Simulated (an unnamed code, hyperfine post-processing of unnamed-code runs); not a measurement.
# LiNiPO4: paramagnetic NMR shifts, part 2 of 2

Wanted: contact shifts and dipolar anisotropies of 7Li, 31P and 17O in paramagnetic LiNiPO4 at 320 K.

DFT, PBEsol+U, plane-wave PAW, default files, collinear spin, scalar-relativistic.

So far. Step 2 (Saturated spin state): Spin density in the bc plane of the conventional cell at fractional x = 0.000, with atoms of Ni and P and O and Li within 0.2 Å of it.

## 3. Reversing single moments

Above the ordering point the moments are not free: their couplings set the Weiss constant, which scales every shift. Reversing one ion measures these couplings, and shows at once how much of each shift that ion sends.

input.yaml

```yaml
crystal:
  lattice:
    - [2.679, -4.0636, 0.0]
    - [2.679, 4.0636, 0.0]
    - [0.0, 0.0, 6.1241]
  atoms:
    - { symbol: Ni, position: [0.0, 0.0, 0.5], spin: -1.7 }
    - { symbol: Ni, position: [0.0, 0.0, 0.0], spin: 1.7 }
    - { symbol: P, position: [0.3505813186, 0.6494186814, 0.75] }
    - { symbol: P, position: [0.6494186814, 0.3505813186, 0.25] }
    - { symbol: O, position: [0.297678793, 0.2374713145, 0.25] }
    - { symbol: O, position: [0.702321207, 0.7625286855, 0.75] }
    - { symbol: O, position: [0.2374713145, 0.297678793, 0.75] }
    - { symbol: O, position: [0.7625286855, 0.702321207, 0.25] }
    - { symbol: O, position: [0.75432703, 0.24567297, 0.4565593878] }
    - { symbol: O, position: [0.24567297, 0.75432703, 0.9565593878] }
    - { symbol: O, position: [0.24567297, 0.75432703, 0.5434406122] }
    - { symbol: O, position: [0.75432703, 0.24567297, 0.0434406122] }
    - { symbol: Li, position: [0.6714881251, 0.3285118749, 0.75] }
    - { symbol: Li, position: [0.3285118749, 0.6714881251, 0.25] }
magnetization:
  spin_polarized: true
kpoints:
  mp_grid: { grid: [6, 6, 4] }
scf:
  lower_state_search: "off"
  occupations: { method: fermi_dirac, width: 0.02 }
hamiltonian:
  xc: pbesol
  hubbard: [{ species: Ni, l: d, u_eff: 5 }]
output:
  efg:
    contact_densities: true
    quadrupole_moments_barn: { Ni: 0.162, O: -0.02558, Li: -0.0401 }
  forces: false
```

Run with:

```bash
> dft run input.yaml --threads 4 --pin off --max-ram 8192MiB --backend cpu --events-out ev --progress --plain --runs-dir out
```

What it wrote:

```text
[a pick of lines, long numbers rounded; other set-up, energy and force rows are left out]
[...]
atom   1  Ni V_zz =    -3.909482   η = 0.0609   by run symmetry: allowed   C_q = -15.3140 MHz
[...]
atom   2  Ni V_zz =    -3.909479   η = 0.0609   by run symmetry: allowed   C_q = -15.3140 MHz
[...]
atom   3  P  V_zz =    -1.295701   η = 0.8362   by run symmetry: allowed
[...]
atom   4  P  V_zz =    -1.295701   η = 0.8362   by run symmetry: allowed
[...]
atom   5  O  V_zz =    +8.972657   η = 0.3964   by run symmetry: allowed   C_q = -5.5498 MHz
[...]
atom   6  O  V_zz =    +8.972657   η = 0.3964   by run symmetry: allowed   C_q = -5.5498 MHz
[...]
atom   7  O  V_zz =    +8.972657   η = 0.3964   by run symmetry: allowed   C_q = -5.5498 MHz
[...]
atom   8  O  V_zz =    +8.972657   η = 0.3964   by run symmetry: allowed   C_q = -5.5498 MHz
[...]
atom   9  O  V_zz =    +9.471393   η = 0.5181   by run symmetry: allowed   C_q = -5.8583 MHz
[...]
atom  10  O  V_zz =    +9.471382   η = 0.5181   by run symmetry: allowed   C_q = -5.8583 MHz
[...]
atom  11  O  V_zz =    +9.471393   η = 0.5181   by run symmetry: allowed   C_q = -5.8583 MHz
[...]
atom  12  O  V_zz =    +9.471382   η = 0.5181   by run symmetry: allowed   C_q = -5.8583 MHz
[...]
atom  13  Li V_zz =    -0.240074   η = 0.0493   by run symmetry: allowed   C_q = +0.2328 MHz
[...]
atom  14  Li V_zz =    -0.240074   η = 0.0493   by run symmetry: allowed   C_q = +0.2328 MHz
[...]
Occupation matrices written to <dir>
```

The job ended after 29 s (4 threads of Arm Neoverse V2, shared host; peak memory 1.1 GiB; 1.9 min of CPU time).

The parallel state has -17987.2017 eV at zero smearing. Each flip reverses one ion with all its periodic images. It gives an energy and, by half the change of the contact field, the share of that set of ions in each shift at 320 K (ppm; atoms of one site can get unlike shares):

```csv
atom reversed,energy (eV),change (meV),Li,P,O(1),O(2)
Ni1,-17987.2143,-12.6,-25,2940,9940,477 / 10600
```

In mean-field theory Θ = ΔE (S + 1) / (6 S k_B): Θ = -49 K. Couplings between an ion and its own images are missing, but in this cell they lie beyond the nearest magnetic neighbours. Θ = 0 is used for the shifts.

## 4. Cost against result

Spin transfer to the ligands hangs on how far the functional delocalises the open shell, so other levels show how much the fields depend on it.

Contact fields (T) with all moments parallel; times on 4 threads of Arm Neoverse V2, shared host. Each level takes the cutoff that its files ask for.

```csv
level,moment (μB),time,Li,P,O(1),O(2)
PBEsol +U Ni 5 eV,4.00,25 s,-0.0181,2.10,7.10,3.96
PBEsol +U Ni 6.2 eV,4.00,19 s,-0.0167,2.02,6.66,3.72
r2SCAN,4.00,40 s,-0.0351,2.08,8.57,4.60
```

## 5. From fields to shifts

The shift is δ = B · g μB (S + 1) / (3 k_B (T − Θ)) with g = 2; at 320 K and Θ = 0 K one tesla gives 2799 ppm. The anisotropy is a sum over point dipoles on the Ni ions, scaled alike; on atoms bound to Ni, spin in their own p shell adds an anisotropy that this leaves out.

| site | nucleus | δ_iso (ppm) | with the calculated Θ | reduced anisotropy (ppm) | asymmetry |
| --- | --- | --- | --- | --- | --- |
| Li | 7Li | -51 | -44 | -207 | 0.58 |
| P | 31P | 5880 | 5100 | -216 | 0.49 |
| O(1) | 17O | 19900 | 17300 | -1030 | 0.08 |
| O(2) | 17O | 11100 | 9610 | 1190 | 0.03 |

The reduced anisotropy is δ_zz − δ_iso, with zz the principal value farthest from δ_iso. The Weiss constant adds its own doubt: exchange couplings from semilocal functionals with a U can miss even their sign, and a Θ lower by 100 K would lower every shift by 24 %.

7Li MAS at 7.05 T (116.7 MHz), 20 kHz, 320 K; contact and dipolar shift alone, no orbital or quadrupolar part; lines under 1.5 % of the strongest are left out. Lines of the NMR spectrum (strongest = 100):

```
position (ppm)      label  intensity
        -393.5      Li -2        2.5
        -222.1      Li -1         10
         -50.7  Li centre        100
         120.8      Li +1         13
```

31P MAS at 7.05 T (121.6 MHz), 20 kHz, 320 K; contact and dipolar shift alone, no orbital or quadrupolar part; lines under 1.5 % of the strongest are left out. Lines of the NMR spectrum (strongest = 100):

| position (ppm) | label | intensity |
| --- | --- | --- |
| 5546.6 | P -2 | 3.2 |
| 5711.1 | P -1 | 12 |
| 5875.5 | P centre | 100 |
| 6040.0 | P +1 | 15 |

## 6. A run that failed

One trial run was spoilt on purpose (a misspelt key).

input.yaml: that of step 3 with these lines changed.

```diff
@@ -6,4 +6,4 @@
   atoms:
-    - { symbol: Ni, position: [0.0, 0.0, 0.5], spin: -1.7 }
-    - { symbol: Ni, position: [0.0, 0.0, 0.0], spin: 1.7 }
+    - { symbol: Ni, position: [0.0, 0.0, 0.5], spin: 2.0 }
+    - { symbol: Ni, position: [0.0, 0.0, 0.0], spin: 2.0 }
     - { symbol: P, position: [0.3505813186, 0.6494186814, 0.75] }
@@ -23,3 +23,3 @@
 kpoints:
-  mp_grid: { grid: [6, 6, 4] }
+  mp_gri: { grid: [6, 6, 4] }
 scf:
@@ -27,2 +27,3 @@
   occupations: { method: fermi_dirac, width: 0.02 }
+  max_iter: 75
 hamiltonian:
@@ -34,2 +35,2 @@
     quadrupole_moments_barn: { Ni: 0.162, O: -0.02558, Li: -0.0401 }
-  forces: false
+  forces: true
```

What it wrote:

```text
Error: YAML parse error: error: line 24 column 3: unknown field `mp_gri`, expected one of mp_grid, list, band_path, initial_grid, further_shifts
  --> <input>:24:3
   |
22 |   spin_polarized: true
23 | kpoints:
24 |   mp_gri: { grid: [6, 6, 4] }
   |   ^ unknown field `mp_gri`, expected one of mp_grid, list, band_path, initial_grid, further_shifts
25 | scf:
26 |   lower_state_search: "off"
   |
```

It took 0.02 s on 4 threads; peak memory 0.021 GiB.

The program refused it. It gives no fields.

## 7. Results

```yaml
spin_of_ni: 1.00
weiss_constant_mean_field_rough_not_used: -49 K
7li_contact_shift_at_320_k_theta_0_k: -51 ppm
31p_contact_shift_at_320_k_theta_0_k: 5880 ppm
17o_contact_shift_at_320_k_theta_0_k: 19900, 11100 ppm
```

What this shows: At 320 K the Ni moments shift 7Li on Li by -51 ppm, 31P on P by 5880 ppm, 17O on O(1) by 19900 ppm and 17O on O(2) by 11100 ppm, scaled with a pure Curie law. No measured Weiss constant is at hand, and the one from single flips is too rough to scale with, so the shifts are given for a pure Curie law; each 30 K of Θ would move them by about 9 %. The calculated Θ of -49 K would multiply them by 0.87. Over the levels shown that keep the moment, the field at Li runs from -0.0351 T (r2SCAN) to -0.0167 T (PBEsol +U Ni 6.2 eV). 1 further run of this session (trial settings, or flips that did not finish) is not shown. The shift of Li is negative: the spin density at the nucleus is opposite to the Ni moments, the mark of spin polarisation outweighing delocalisation. All this holds only well above the ordering temperature and the strongest exchange, neither of which is computed. The orbital (chemical) shift and the pseudocontact shift from g anisotropy are not included. g = 2 is used; Ni²⁺ has g near 2.2, which would raise the shifts by about a tenth. For anions bound to the magnetic ion the point-dipole anisotropy lacks the spin in their own p orbitals, and their lines are broad and relax fast. The dipole sum is for a spherical crystallite; bulk susceptibility, which broadens real lines, and quadrupolar couplings are left out.

[Logs are printed without paths, hosts, clocks, repeated set-up lines and the standing remarks that a program may print on its own settings, such as how far it seeks lower states.]

[Hosts, paths, dates, database ids (printed as entryN), source tags and the programs' standing remarks are cut or masked in the printed files.]
